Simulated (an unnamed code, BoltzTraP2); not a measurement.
# BaO2: band edges, effective masses and transport

Wanted: the gap, valleys, effective masses and constant-relaxation-time transport of BaO2.

Calculated with the unnamed code; DFT LDA, scalar-relativistic, plane waves, PAW.

## 1. The starting structure

The structure is tetragonal, space group I4/mmm (No. 139). Conventional cell: a = 3.802 Å, b = 3.802 Å, c = 6.779 Å, α = 90.00°, β = 90.00°, γ = 90.00°. Nearest to Ba lie 10 O at 2.65 to 2.79 Å. O has 1 O at 1.48 Å and 5 Ba at 2.65 to 2.79 Å nearest. Farther neighbours and most contacts between anions are not listed.

## 2. A first look on a coarse mesh

A coarse mesh with broad smearing shows cheaply whether there is a gap and how far the cell is from rest. The later settings follow from it.

The input, input.yaml:

```yaml
crystal:
  lattice:
    - [-1.9008, 1.9008, 3.3893]
    - [1.9008, -1.9008, 3.3893]
    - [1.9008, 1.9008, -3.3893]
  atoms:
    - { symbol: Ba, position: [0.0, 0.0, 0.0] }
    - { symbol: O, position: [0.3907, 0.3907, 0.0] }
    - { symbol: O, position: [0.6093, 0.6093, 0.0] }
kpoints:
  mp_grid: { grid: [6, 6, 6] }
hamiltonian:
  xc: lda
scf:
  occupations: { method: gaussian, width: 0.1 }
output:
  forces: true
  stress: true
  eigenvalues: true
```

Started as:

```
dft run input.yaml --threads 2 --pin off --max-ram 5120MiB --backend cpu --events-out ev --progress --plain --runs-dir out
```

Numbers of over 12 decimals in the logs are rounded to 6 here.

The program printed:

```text
Engine: dft, aarch64-unknown-linux-gnu
Pseudopotentials: kind: paw
Pseudopotential: Ba, paw, valence charge 10, recommended cutoff 420 eV (normal), Ba.paw
Pseudopotential: O, paw, valence charge 6, recommended cutoff 420 eV (normal), O.paw
Functional definition: SPW92
  exchange = slater_x
  correlation = pw_c
Crystal: 3 atoms, lattice volume = 48.983 Å³
Basis set: ecut = 420 eV, 959 PW (Γ)
Bands: 15, of which v1, the nominal top of the filled ones, is band 11 counted from 1 (10 counted from 0)
Symmetry: 16 space group operations
Space group: I4/mmm (ITA 139), of the structure as read, at distance tolerance 3.7e-5 Å
k-points: 30 of 216
Non-local potential: Ba, projectors of the file, l = 0: 3, l = 1: 2, l = 2: 2, l = 3: 2
Non-local potential: O, projectors of the file, l = 0: 2, l = 1: 2, l = 2: 1
PAW form: soft (Blöchl's): semilocal exchange-correlation on the pseudo side does not see the compensation charge
PAW frozen core: Ba, regenerated for the run's functional, and the local potential with it (the file was generated under x = pbe(κ = 0.804, μ = 0.219515), c = pbe(β = 0.066725))
PAW frozen core: O, regenerated for the run's functional, and the local potential with it (the file was generated under x = pbe(κ = 0.804, μ = 0.219515), c = pbe(β = 0.066725))
PAW one-centre angular grid: Ba, 194 points (default); XC on 64 Gauss nodes
PAW one-centre angular grid: O, 110 points (default); XC on 64 Gauss nodes
Initial density: superposition of atomic densities (neutral atoms: chi_scale 0, normalization atom), corrected by the library's trained network
Initial wavefunctions: pseudopotential atomic-orbital guess
Functional: x = slater, c = lda
SCF iter   1: F=—  HF=-6891.034082 eV  |F-HF|=—  |Δ(HF+E_count)|=         —  Δρ=1.58e-2  dr2=1.12e-1  ethr=1.77e-3  ⟨swp⟩=7.0  Hψ=3103  notcnv=0
preconditioner: auto → none  [insulator: Δε(μ)=1.744 eV  Ē_g=13.719 eV  σ=0.100 eV  W_gap=1.00  n_scr=14 (ndim 8)  ℏωp=23.7 eV  f_vac=0.009  D(μ)=0.00/eV (n_scr^D=0)  ε∞_Penn≈4.0]
SCF iter   2: F=—  HF=-6891.003539 eV  |F-HF|=—  |Δ(HF+E_count)|=   3.05e-2  Δρ=2.92e-3  dr2=2.21e-3  ethr=5.09e-4  ⟨swp⟩=2.4  Hψ=952  notcnv=0
SCF iter   3: F=—  HF=-6891.003214 eV  |F-HF|=—  |Δ(HF+E_count)|=   3.25e-4  Δρ=1.20e-3  dr2=3.11e-4  ethr=1.01e-5  ⟨swp⟩=1.1  Hψ=470  notcnv=0
SCF iter   4: F=—  HF=-6891.003178 eV  |F-HF|=—  |Δ(HF+E_count)|=   3.60e-5  Δρ=8.95e-5  dr2=2.36e-6  ethr=1.41e-6  ⟨swp⟩=1.1  Hψ=454  notcnv=0
SCF iter   5: F=—  HF=-6891.003175 eV  |F-HF|=—  |Δ(HF+E_count)|=   2.47e-6  Δρ=2.08e-5  dr2=5.39e-8  ethr=1.07e-8  ⟨swp⟩=2.2  Hψ=746  notcnv=0
SCF iter   6: F=-6891.003175 eV  HF=-6891.003175 eV  |F-HF|=4.27e-11  |Δ(HF+E_count)|=   5.72e-9  Δρ=2.72e-6  dr2=9.76e-10  ethr=2.45e-10  ⟨swp⟩=3.6  Hψ=1917  notcnv=0
SCF 1 converged in 6 iterations: F = -6891.003175 eV  dr2 = 9.76e-10
  greatest PAW one-centre occupation: 0.955 electrons in one spin orbital (limit 2), on the Ba atom at site 0 (counted from 0), in its partial waves of l = 0
SCF converged after 6 iterations
Free energy (F): -6891.003175 eV
Harris-Foulkes:  -6891.003175 eV  (|F-HF|=4.27e-11)
Internal energy: -6891.003175 eV  (E = F + TS)
E sigma→0 (E₀):  -6891.003175 eV
Fermi energy:    9.440279 eV
--- Per-component energies (eV) ---
  E_band       = -33.089090
  E_kinetic    = 515.624795
  E_local      = -955.883717  (includes V_loc(G=0)·N_el)
  E_nonlocal   = 160.129413
  E_hartree    = 340.364434
  E_xc         = -312.620578
  E_vxc        = -323.240755  (∫ρ·V_xc dr)
  E_paw        = -5350.445588  (= ΣΔE_a)
  E_vpaw       = -110.452816  (= ΣTr[D̂ρ^β])
  E_aug_tail   = 0.004894  (compensation charges beyond the density's cutoff)
  E_ewald      = -1288.653188
  E_core_change = 0.476359  (= ΣΔE_core)
  E_smearing   = -0.000000  (= −TS)
  E_closure    = 0.000000  (closes the sum)
  Σ components = -6891.003175   (vs F -6891.003175, Δ=0.00e0)
--- Forces (eV/Å), atoms counted from 1 ---
  atom   1  Ba     0.00000000     0.00000000     0.00000000
  atom   2  O      0.00000000     0.00000000     0.57600233
  atom   3  O     -0.00000000     0.00000000    -0.57600233
  max |Σ_I F_I| component: 2.22e-16 eV/Å
--- Stress (GPa, compression-positive) ---
       -4.409435       0.000000       0.000000
        0.000000      -4.409435      -0.000000
        0.000000       0.000000      -6.820189
  P = ⅓ Tr σ = -5.2130 GPa (-52.130 kbar)
--- Band table (eV; the first three rows and the last of 30) ---
  k-point 0: bands = [... 7 lower, 4.8636, 4.8636, 7.2203, 7.2203, 11.6615, 12.8997, 13.3837, 15.6641]
  k-point 1: bands = [... 7 lower, 3.9729, 4.9302, 6.8955, 7.7230, 12.8396, 13.3038, 14.0453, 15.0836]
  k-point 2: bands = [... 7 lower, 4.3062, 5.1400, 6.3274, 8.2346, 13.1522, 14.7963, 15.0666, 15.4803]
  k-point 29: bands = [... 7 lower, 4.9031, 4.9031, 8.4128, 8.4128, 10.4644, 12.6080, 14.2653, 16.3453]
```

Elapsed: 1.2 s, on 2 threads of Arm Neoverse V2, shared host; peak memory 0.29 GiB; 1.8 s of CPU time.

Reading the cycles: dr2 is the Hartree energy of the density residual (eV), the measure of convergence; HF is the Harris–Foulkes estimate of the energy, which meets the free energy F at convergence.

Numbers from this step:

- free energy: -6891.0032 eV
- pressure: -5.213 GPa
- energy per atom: -2297.0011 eV
- volume per atom: 16.33 Å³
- VBM k: -0.5, -0.5, -0.5
- CBM k: -0.5, -0.5, -0.5
- gap on the ground-state mesh: 2.052 eV
- direct gap on the ground-state mesh: 2.052 eV

Force by atom:

| atom | x (eV/Å) | y (eV/Å) | z (eV/Å) | size |
| --- | --- | --- | --- | --- |
| Ba1 | 0.000 | 0.000 | 0.000 | 0.000 |
| O2 | 0.000 | 0.000 | 0.576 | 0.576 |
| O3 | 0.000 | 0.000 | -0.576 | 0.576 |

The cell starts stretched (-5.2 GPa), and the mesh shows a gap of 2.05 eV.

## 3. Relaxation

Gaps and masses hang on the geometry, which is therefore relaxed at this level first.

input.yaml, the sections that differ from step 2:

```yaml
kpoints:
  mp_grid: { grid: [10, 10, 10] }
scf:
  occupations: { method: gaussian, width: 0.02 }
relax:
  adjacent_minimum: "off"
  f_tol: 0.005
  max_steps: 80
  cell: { stress_tol: 0.05 }
# crystal, hamiltonian, output: as in step 2
```

The program printed:

```text
[...]
Crystal: 3 atoms, lattice volume = 48.983 Å³
Basis set: ecut = 420 eV, 959 PW (Γ)
Bands: 15, of which v1, the nominal top of the filled ones, is band 11 counted from 1 (10 counted from 0)
Symmetry: 16 space group operations
[...]
k-points: 102 of 1000
[...]
SCF iter   1: F=—  HF=-6891.034362 eV  |F-HF|=—  |Δ(HF+E_count)|=         —  Δρ=1.58e-2  dr2=1.12e-1  ethr=1.77e-3  ⟨swp⟩=8.4  Hψ=11420  notcnv=0
[...]
SCF iter   6: F=-6891.003479 eV  HF=-6891.003479 eV  |F-HF|=1.05e-10  |Δ(HF+E_count)|=   6.80e-9  Δρ=2.65e-6  dr2=8.55e-10  ethr=2.25e-10  ⟨swp⟩=3.3  Hψ=6520  notcnv=0
SCF 1 converged in 6 iterations: F = -6891.003479 eV  dr2 = 8.55e-10
[...]
relax step   1: F+E_penalty+E_count = -6891.00347915 eV  Δ(F+E_penalty+E_count) = +0.000e0 eV  max|allowed force component| = 5.759e-1 eV/Å  Δτ_max = 0.0000 Å  P = -5.209 GPa  Ω = 48.983 Å³  (6 SCF iters, dr2 threshold 1.00e-7 eV, accepted)
Crystal: 3 atoms, lattice volume = 42.942 Å³
Basis set: ecut = 420 eV, 799 PW (Γ)
[...]
iter 1 solved again at ethr=1.95e-4 eV; its pass at ethr=3.10e-3 eV (dr2=4.29e-2 eV) is discarded
[...]
SCF iter   6: F=-6890.971779 eV  HF=-6890.971779 eV  |F-HF|=1.10e-9  |Δ(HF+E_count)|=   1.09e-8  Δρ=2.74e-6  dr2=2.67e-9  ethr=3.64e-10  ⟨swp⟩=2.9  Hψ=5743  notcnv=0
SCF 2 converged in 6 iterations: F = -6890.971779 eV  dr2 = 2.67e-9
relax step   2: F+E_penalty+E_count = -6890.97177897 eV  Δ(F+E_penalty+E_count) = +3.170e-2 eV  max|allowed force component| = 5.451e-1 eV/Å  Δτ_max = 0.0167 Å  P = +8.123 GPa  Ω = 42.942 Å³  energy of the carried Pulay correction = +2.793e-2 eV  (6 SCF iters, dr2 threshold 3.00e-7 eV, rejected (line search))
Crystal: 3 atoms, lattice volume = 46.775 Å³
Basis set: ecut = 420 eV, 911 PW (Γ)
[...]
SCF iter   8: F=-6891.056056 eV  HF=-6891.056056 eV  |F-HF|=1.82e-12  |Δ(HF+E_count)|=    0.00e0  Δρ=8.83e-8  dr2=1.08e-12  ethr=1.00e-12  ⟨swp⟩=5.9  Hψ=6566  notcnv=0
the search or the solves at the SCF's close seem to have found levels that the self-consistency loop had missed (the run counts 1). By its estimate they hold under 1e-12 electrons; where the run keeps them, the occupations were computed again with them
SCF 3 converged in 8 iterations: F = -6891.056056 eV  dr2 = 1.08e-12
relax step   3: F+E_penalty+E_count = -6891.05605610 eV  Δ(F+E_penalty+E_count) = -5.258e-2 eV  max|allowed force component| = 2.020e-1 eV/Å  Δτ_max = 0.0003 Å  P = -0.909 GPa  Ω = 46.775 Å³  energy of the carried Pulay correction = +9.794e-3 eV  (8 SCF iters, accepted)
[...]
relax step   4: F+E_penalty+E_count = -6891.05921978 eV  Δ(F+E_penalty+E_count) = -3.164e-3 eV  max|allowed force component| = 1.544e-2 eV/Å  Δτ_max = 0.0022 Å  P = +0.075 GPa  Ω = 46.418 Å³  energy of the carried Pulay correction = +1.142e-2 eV  (6 SCF iters, dr2 threshold 3.00e-7 eV, accepted)
[...]
relax step   5: F+E_penalty+E_count = -6891.05912128 eV  Δ(F+E_penalty+E_count) = +9.850e-5 eV  max|allowed force component| = 1.349e-3 eV/Å  Δτ_max = 0.0004 Å  P = +0.005 GPa  Ω = 46.442 Å³  energy of the carried Pulay correction = +1.131e-2 eV  (6 SCF iters, dr2 threshold 1.73e-8 eV, accepted)
[...]
relax step   6: F+E_penalty+E_count = -6891.05042445 eV  Δ(F+E_penalty+E_count) = +8.697e-3 eV  max|allowed force component| = 3.265e-4 eV/Å  Δτ_max = 0.0000 Å  P = -0.301 GPa  Ω = 46.442 Å³  stress off target by 4.47e-1 GPa  SCF on the basis re-selected at this cell (its energy is not comparable with the rows above)  (6 SCF iters)
[...]
relax step   7: F+E_penalty+E_count = -6891.05117405 eV  Δ(F+E_penalty+E_count) = -7.496e-4 eV  max|allowed force component| = 1.189e-3 eV/Å  Δτ_max = 0.0012 Å  P = -0.007 GPa  Ω = 46.294 Å³  energy of the carried Pulay correction = +5.749e-4 eV  (6 SCF iters, dr2 threshold 3.00e-7 eV, accepted)
[...]
SCF iter   1: F=—  HF=-6891.050523 eV  |F-HF|=—  |Δ(HF+E_count)|=         —  Δρ=2.94e-5  dr2=5.56e-8  ethr=8.51e-7  ⟨swp⟩=2.1  Hψ=14714  notcnv=0
eigensolver tolerance schedule: the retry pair's looser diagonalisation over-reported the residual by 3369.77 of it (diagonalisation noise at 12.42 of the residual, at the tolerance the schedule requests for it); recorded, not acted on — ethr = c·dr2/N_el stays at c = 1.0e-1
[...]
SCF iter   2: F=—  HF=-6891.050522 eV  |F-HF|=—  |Δ(HF+E_count)|=   5.81e-7  Δρ=1.30e-5  dr2=9.31e-9  ethr=2.53e-10  ⟨swp⟩=2.2  Hψ=2703  notcnv=0
[...]
SCF iter   8: F=-6891.050522 eV  HF=-6891.050522 eV  |F-HF|=1.82e-12  |Δ(HF+E_count)|=  3.64e-12  Δρ=1.62e-10  dr2=7.65e-18  ethr=1.00e-12  ⟨swp⟩=2.0  Hψ=4460  notcnv=0
SCF 8 converged in 8 iterations: F = -6891.050522 eV  dr2 = 7.65e-18
relax step   8: F+E_penalty+E_count = -6891.05052241 eV  Δ(F+E_penalty+E_count) = +6.516e-4 eV  max|allowed force component| = 1.436e-3 eV/Å  Δτ_max = 0.0000 Å  P = -0.019 GPa  Ω = 46.294 Å³  stress off target by 2.51e-2 GPa  SCF on the basis re-selected at this cell (its energy is not comparable with the rows above)  (8 SCF iters)
[...]
SCF converged after 8 iterations
Free energy (F): -6891.050522 eV
[...]
Internal energy: -6891.050522 eV  (E = F + TS)
E sigma→0 (E₀):  -6891.050522 eV
Fermi energy:    10.117849 eV
[...]
--- Forces (eV/Å), atoms counted from 1 ---
  atom   1  Ba     0.00000000     0.00000000     0.00000000
  atom   2  O      0.00000000     0.00000000     0.00143590
  atom   3  O      0.00000000     0.00000000    -0.00143590
  max |Σ_I F_I| component: 2.60e-18 eV/Å
--- Stress (GPa, compression-positive) ---
       -0.015528      -0.000000       0.000000
       -0.000000      -0.015528       0.000000
        0.000000       0.000000      -0.025128
  P = ⅓ Tr σ = -0.0187 GPa (-0.187 kbar)
--- Band table (eV; the first three rows and the last of 102) ---
  k-point 0: bands = [... 7 lower, 5.4104, 5.4104, 7.8442, 7.8442, 12.3696, 13.9319, 14.6255, 16.4343]
  k-point 1: bands = [... 7 lower, 4.9005, 5.4413, 7.7036, 8.0727, 12.8408, 14.4964, 14.5926, 16.1856]
  k-point 2: bands = [... 7 lower, 4.2767, 5.5446, 7.3626, 8.5748, 14.1294, 14.5075, 15.3888, 15.9244]
  k-point 101: bands = [... 7 lower, 5.5170, 5.5170, 9.1510, 9.1510, 11.0845, 13.8112, 15.3466, 17.3452]
--- Relaxed structure (6 steps of the walk, 5 accepted, 2 SCFs on fresh bases) ---
  F+E_penalty+E_count = -6891.05052241 eV   max|allowed force component| = 1.436e-3 eV/Å   (the final SCF, on the basis selected at the relaxed cell)
  cell:  # Å, volume = 46.2938 Å³
    - [-1.866993, 1.866993, 3.320299]
    - [1.866993, -1.866993, 3.320299]
    - [1.866993, 1.866993, -3.320299]
  atoms:
    - { symbol: Ba, position: [0, 0, 0] }
    - { symbol: O, position: [0.390757, 0.390757, 0] }
    - { symbol: O, position: [0.609243, 0.609243, 0] }
```

Run time: 16 s. Hardware: 2 threads; peak memory 0.37 GiB; 32 s of CPU time.

The steps of the relaxation:

| step | energy less that of the first step (eV) | largest force component (eV/Å) | pressure (GPa) | volume (Å³) |
| --- | --- | --- | --- | --- |
| 1 | 0.0000 | 0.5759 | -5.21 | 48.98 |
| 2 | 0.0317 | 0.5451 | 8.12 | 42.94 |
| 3 | -0.0526 | 0.2020 | -0.91 | 46.78 |
| 4 | -0.0557 | 0.0154 | 0.08 | 46.42 |
| 5 | -0.0556 | 0.0013 | 0.01 | 46.44 |
| 6* | -0.0469 | 0.0003 | -0.30 | 46.44 |
| 7 | -0.0477 | 0.0012 | -0.01 | 46.29 |
| 8* | -0.0470 | 0.0014 | -0.02 | 46.29 |

Relaxation steps marked * repeat the geometry before them on a plane-wave basis chosen anew for their cell, so energy and pressure can jump there. Relaxation step 2 was tried and not accepted.

The run keeps the 16 symmetry operations that it works with, so distortions that break them were not tested.

| conventional cell, symmetrised | before | after | change |
| --- | --- | --- | --- |
| a (Å) | 3.802 | 3.734 | -1.8 % |
| b (Å) | 3.802 | 3.734 | -1.8 % |
| c (Å) | 6.779 | 6.641 | -2.0 % |
| volume (Å³/atom) | 16.33 | 15.43 | -5.5 % |

Final coordinates:

```xyz
3
Lattice="-1.8670 1.8670 3.3203 1.8670 -1.8670 3.3203 1.8670 1.8670 -3.3203" Properties=species:S:1:pos:R:3 pbc="T T T"
Ba    0.0000    0.0000    0.0000
O     0.0000    0.0000    2.5949
O     0.0000    0.0000    4.0457
```

This step gave:

| Item | Value |
| --- | --- |
| free energy | -6891.0505 eV |
| pressure | -0.01873 GPa |
| energy per atom | -2297.0168 eV |
| volume per atom | 15.43 Å³ |
| gap on the ground-state mesh | 1.933 eV |
| direct gap on the ground-state mesh | 1.933 eV |

The relaxation ends with a largest force component of 0.0014 eV/Å and a pressure of -0.02 GPa.

## 4. Tight relaxation

The runs that follow take small differences, which need a base closer to rest than an ordinary relaxation gives.

The input, input.yaml:

```yaml
crystal:
  lattice:
    - [-1.8669933818, 1.8669933818, 3.3202988003]
    - [1.8669933818, -1.8669933818, 3.3202988003]
    - [1.8669933818, 1.8669933818, -3.3202988003]
  atoms:
    - { symbol: Ba, position: [0.0, 0.0, 0.0] }
    - { symbol: O, position: [0.3907567404, 0.3907567404, 0.0] }
    - { symbol: O, position: [0.6092432596, 0.6092432596, 0.0] }
kpoints:
  mp_grid: { grid: [10, 10, 10] }
hamiltonian:
  xc: lda
scf:
  occupations: { method: fixed }
output:
  forces: true
  stress: true
  eigenvalues: true
relax:
  adjacent_minimum: "off"
  f_tol: 0.001
  max_steps: 60
  cell: { stress_tol: 0.01 }
```

The program printed:

```text
[...]
Crystal: 3 atoms, lattice volume = 46.294 Å³
Basis set: ecut = 420 eV, 887 PW (Γ)
Bands: 15, of which v1, the nominal top of the filled ones, is band 11 counted from 1 (10 counted from 0)
Symmetry: 16 space group operations
[...]
k-points: 102 of 1000
[...]
--- Relaxed structure (7 steps of the walk, 6 accepted, 3 SCFs on fresh bases) ---
[...]
cell:  # Å, volume = 46.2849 Å³
    - [-1.866887, 1.866887, 3.320040]
    - [1.866887, -1.866887, 3.320040]
    - [1.866887, 1.866887, -3.320040]
  atoms:
    - { symbol: Ba, position: [0, 0, 0] }
    - { symbol: O, position: [0.390754, 0.390754, 0] }
    - { symbol: O, position: [0.609246, 0.609246, 0] }
[key lines of the parts left out:]
SCF converged after 6 iterations
Free energy (F): -6891.050535 eV
Fermi energy:    9.153546 eV
P = ⅓ Tr σ = 0.0005 GPa (0.005 kbar)
```

Elapsed: 19 s, on 2 threads; peak memory 0.36 GiB.

Little changed from the start: no atom moved by 0.005 Å and no cell edge by 0.1 %.

This step gave:

| Property | Result |
| --- | --- |
| pressure | 4.83e-4 GPa |

[end of part 1 of 3]

[Launcher and loader lines and one remark on files are left out of these logs.]

[Logs are printed without paths, hosts, clocks, repeated set-up lines and the standing remarks that a program may print on its own settings, such as how far it seeks lower states.]

[Hosts, paths, dates, database ids (printed as entryN), source tags and the programs' standing remarks are cut or masked in the printed files.]
